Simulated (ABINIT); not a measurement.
# BeSe (F-43m): G0W0 in ABINIT against the screening cutoff in the self-energy

Aim: move the screening cutoff in the self-energy of a G0W0 run on BeSe (F-43m) over a wide range.

Program: ABINIT 10.8.3. Level of theory: PBE and many-body steps on it, plane waves. Results are calculated unless marked as measured.

Report form: the programs' logs are mostly left out.

The database entry behind the starting cell differs from later determinations by our own check (about 1.3 % short), so it need not match the best structure at ambient conditions.

**1. The structure**

It takes space group F-43m (No. 216, cubic). Conventional cell: a = 5.070 Å, b = 5.070 Å, c = 5.070 Å, α = 90.00°, β = 90.00°, γ = 90.00°. Be has 4 Se at 2.20 Å nearest. Se has 4 Be at 2.20 Å nearest. Farther neighbours and most contacts between anions are not listed.

The cell and positions come from the Crystallography Open Database and are kept as given unless a step says otherwise.

**2. Screening, 4×4×4 mesh, 83 bands, screening to 176.9 eV**

This step: ABINIT 10.8.3; RPA screening on PBE, plane waves, norm-conserving pseudopotentials.

The RPA dielectric matrix is built and inverted for each q.

Contents of run.abi:

```
acell 3*1.0 Angstrom
rprim 
  -0.000000000000 2.535000000000 2.535000000000
  2.535000000000 0.000000000000 2.535000000000
  2.535000000000 2.535000000000 -0.000000000000
ntypat 2
znucl 4 34
natom 2
typat 1 2
xred 
  0.000000000000 0.000000000000 0.000000000000
  0.250000000000 0.250000000000 0.250000000000
pp_dirpath "pseudos"
pseudos "Be.upf, Se.upf"
ecut 39
ngkpt 4 4 4
nshiftk 1
shiftk 0 0 0
kptopt 1
chksymbreak 0
istwfk *1
occopt 1
irdwfk 1
optdriver 3
nband 83
ecuteps 6.5
inclvkb 2
awtr 1
symchi 1
indata_prefix "in"
outdata_prefix "out"
tmpdata_prefix "tmp"
```

On the command line:

```
$ OMP_NUM_THREADS=1 mpirun -n 4 abinit run.abi > log
```

The job ended after 30 s (4 MPI ranks of Arm Neoverse N1, shared host; peak memory 0.6 GiB; 2 min of CPU time).

Numbers from this step:

```yaml
eps_infinity_with_local_fields_on_this_mesh_along_the_program_s_q_direction: 6.936
the_same_without_local_fields: 7.919
plasma_frequency: 29.09 eV
plane_waves_in_the_screening_matrix: 169
```

Local fields lower ε∞ by 12 %. On a Γ-centred mesh this coarse the value itself is usually too large, while a short band sum pulls it down.

**3. 0.7 Ha**

This step: G0W0 on PBE, plane waves, norm-conserving pseudopotentials.

Edit run.abi of step 2 so:

```diff
@@ -23,8 +23,17 @@
 irdwfk 1
-optdriver 3
+optdriver 4
 nband 83
-ecuteps 6.5
-inclvkb 2
-awtr 1
-symchi 1
+gwcalctyp 0
+ecutsigx 39
+symsigma 1
+nkptgw 2
+kptgw 
+  0.0000000000 0.0000000000 0.0000000000
+  0.5000000000 0.5000000000 0.0000000000
+bdgw 
+  8 14
+  9 12
+ecuteps 0.7
+irdscr 1
+ppmodel 1
 indata_prefix "in"
```

Run time: 4.2 s. Hardware: 4 MPI ranks; peak memory 0.52 GiB; 16 s of CPU time.

This step gave:

- G0W0 gap on the points computed: 4.362 eV
- starting gap on the mesh: 2.536 eV
- k of the valence top: 0, 0, 0
- k of the conduction bottom: 0.5, 0.5, 0
- Z at the valence top: 0.841
- Z at the conduction bottom: 0.842
- least direct G0W0 gap on the computed points: 6.510 eV

**4. 1.3 Ha**

Edit run.abi of step 3 so:

```diff
@@ -35,3 +35,3 @@
   9 12
-ecuteps 0.7
+ecuteps 1.3
 irdscr 1
```

The job ended after 4.2 s (4 MPI ranks; peak memory 0.43 GiB; 16 s of CPU time).

Numbers from this step:

- G0W0 gap on the points computed: 4.115 eV
- starting gap on the mesh: 2.536 eV
- k of the valence top: 0, 0, 0
- k of the conduction bottom: 0.5, 0.5, 0
- Z at the valence top: 0.826
- Z at the conduction bottom: 0.833
- least direct G0W0 gap on the computed points: 6.254 eV

**5. 2.3 Ha**

The self-energy is evaluated for the states that the input lists, and the levels follow from it, in one-shot runs by the linearised quasiparticle equation.

Edit run.abi of step 4 so:

```diff
@@ -35,3 +35,3 @@
   9 12
-ecuteps 1.3
+ecuteps 2.3
 irdscr 1
```

Run time: 4.3 s. Hardware: 4 MPI ranks; peak memory 0.44 GiB.

Numbers from this step:

```
G0W0 gap on the points computed              : 4.111 eV
starting gap on the mesh                     : 2.536 eV
k of the valence top                         : 0, 0, 0
k of the conduction bottom                   : 0.5, 0.5, 0
least direct G0W0 gap on the computed points : 6.270 eV
```

The gap on the mesh goes from 2.54 eV to 4.11 eV, a correction of +1.57 eV.

**6. 3.2 Ha**

Edit run.abi of step 5 so:

```diff
@@ -35,3 +35,3 @@
   9 12
-ecuteps 2.3
+ecuteps 3.2
 irdscr 1
```

Run time: 4.8 s. Hardware: 4 MPI ranks; peak memory 0.52 GiB.

Numbers from this step:

* G0W0 gap on the points computed: 4.231 eV
* starting gap on the mesh: 2.536 eV
* k of the valence top: 0, 0, 0
* k of the conduction bottom: 0.5, 0.5, 0
* least direct G0W0 gap on the computed points: 6.399 eV

Against the run before, the gap moves by +0.120 eV.

**7. 4.9 Ha**

Edit run.abi of step 6 so:

```diff
@@ -35,3 +35,3 @@
   9 12
-ecuteps 3.2
+ecuteps 4.9
 irdscr 1
```

It took 6.4 s on 4 MPI ranks; peak memory 0.53 GiB; 25 s of CPU time.

Numbers from this step:

| Quantity | Value |
| --- | --- |
| G0W0 gap on the points computed | 4.303 eV |
| starting gap on the mesh | 2.536 eV |
| k of the valence top | 0, 0, 0 |
| k of the conduction bottom | 0.5, 0.5, 0 |
| least direct G0W0 gap on the computed points | 6.453 eV |

Against the run before, the gap moves by +0.072 eV.

**8. 6.5 Ha**

Edit run.abi of step 7 so:

```diff
@@ -35,3 +35,3 @@
   9 12
-ecuteps 4.9
+ecuteps 6.5
 irdscr 1
```

It took 9.6 s on 4 MPI ranks; peak memory 0.58 GiB.

Numbers from this step:

```yaml
g0w0_gap_on_the_points_computed: 4.326 eV
starting_gap_on_the_mesh: 2.536 eV
k_of_the_valence_top: 0, 0, 0
k_of_the_conduction_bottom: 0.5, 0.5, 0
least_direct_g0w0_gap_on_the_computed_points: 6.469 eV
```

Against the run before, the gap moves by +0.023 eV.

**9. The runs together**

Times are wall times on 4 MPI ranks of Arm Neoverse N1, shared host, good to a factor of about two. A run's time includes the screening step that it read.

| run | mesh | bands | screening cutoff (eV) | DFT gap (eV) | gap on the mesh (eV) | direct (eV) | ε∞ used | time |
| --- | --- | --- | --- | --- | --- | --- | --- | --- |
| 0.7 Ha | 4×4×4 | 83 | 19 | 2.536 | 4.362 | 6.510 | 6.94 | 34 s |
| 1.3 Ha | 4×4×4 | 83 | 35.4 | 2.536 | 4.115 | 6.254 | 6.94 | 34 s |
| 2.3 Ha | 4×4×4 | 83 | 62.6 | 2.536 | 4.111 | 6.270 | 6.94 | 34 s |
| 3.2 Ha | 4×4×4 | 83 | 87.1 | 2.536 | 4.231 | 6.399 | 6.94 | 35 s |
| 4.9 Ha | 4×4×4 | 83 | 133.3 | 2.536 | 4.303 | 6.453 | 6.94 | 36 s |
| 6.5 Ha | 4×4×4 | 83 | 176.9 | 2.536 | 4.326 | 6.469 | 6.94 | 40 s |

**10. Outcome**

```yaml
0p7_ha: 4.362 eV
1p3_ha: 4.115 eV
2p3_ha: 4.111 eV
3p2_ha: 4.231 eV
4p9_ha: 4.303 eV
6p5_ha: 4.326 eV
known_limits: not at the basis limit; exchange with frozen shells missing; no spin-orbit coupling; coarse k mesh
```

**Reading.** The setting moved: screening cutoff in the self-energy. From 0.7 Ha to 6.5 Ha the gap moves by −0.04 eV, not steadily: it passes through 4.11 eV. The last step still moves it by +0.023 eV. Bands and screening cutoff are coupled, so a series along one setting does not show full convergence. Bands and cutoff are finite, so the gap is not at the basis limit. The miss can reach some tenths of an eV and take either sign; the mesh is an error of its own. In the G0W0 runs levels were corrected at 2 k points alone, so a gap called «on the mesh» is the least over those, and an edge elsewhere would be missed. The 4×4×4 mesh is coarse for this cell, which bears on the long-range parts of exchange and screening. The norm-conserving file of at least one element keeps a d shell over frozen s and p shells of the same row. Exchange with those shells is missing from the self-energy, an error of 0.3 to 0.9 eV in cases checked, whose sign depends on which edge lies on those atoms. The many-body steps are scalar-relativistic: spin-orbit coupling is not in them.

[Paths, hosts, dates, memory and timing lines, banners, echoed tables and standing remarks are left out of the program output.]

[Logs are printed without paths, hosts, clocks, repeated set-up lines and the standing remarks that a program may print on its own settings, such as how far it seeks lower states.]

[Runs of the session that timed out or met a known fault of the program may be left out.]

[Hosts, paths, dates, database ids (printed as entryN), source tags and the programs' standing remarks are cut or masked in the printed files.]

[G0W0 gaps are taken among the corrected bands and points alone; a level outside them can change the order at an edge.]

[Where the unnamed code stands beside ABINIT at settings called matched, ABINIT's density can come from a denser mesh and the files from another edition; pairs whose starting gaps differed by over 0.03 eV were left out, so agreement reads better than it is.]
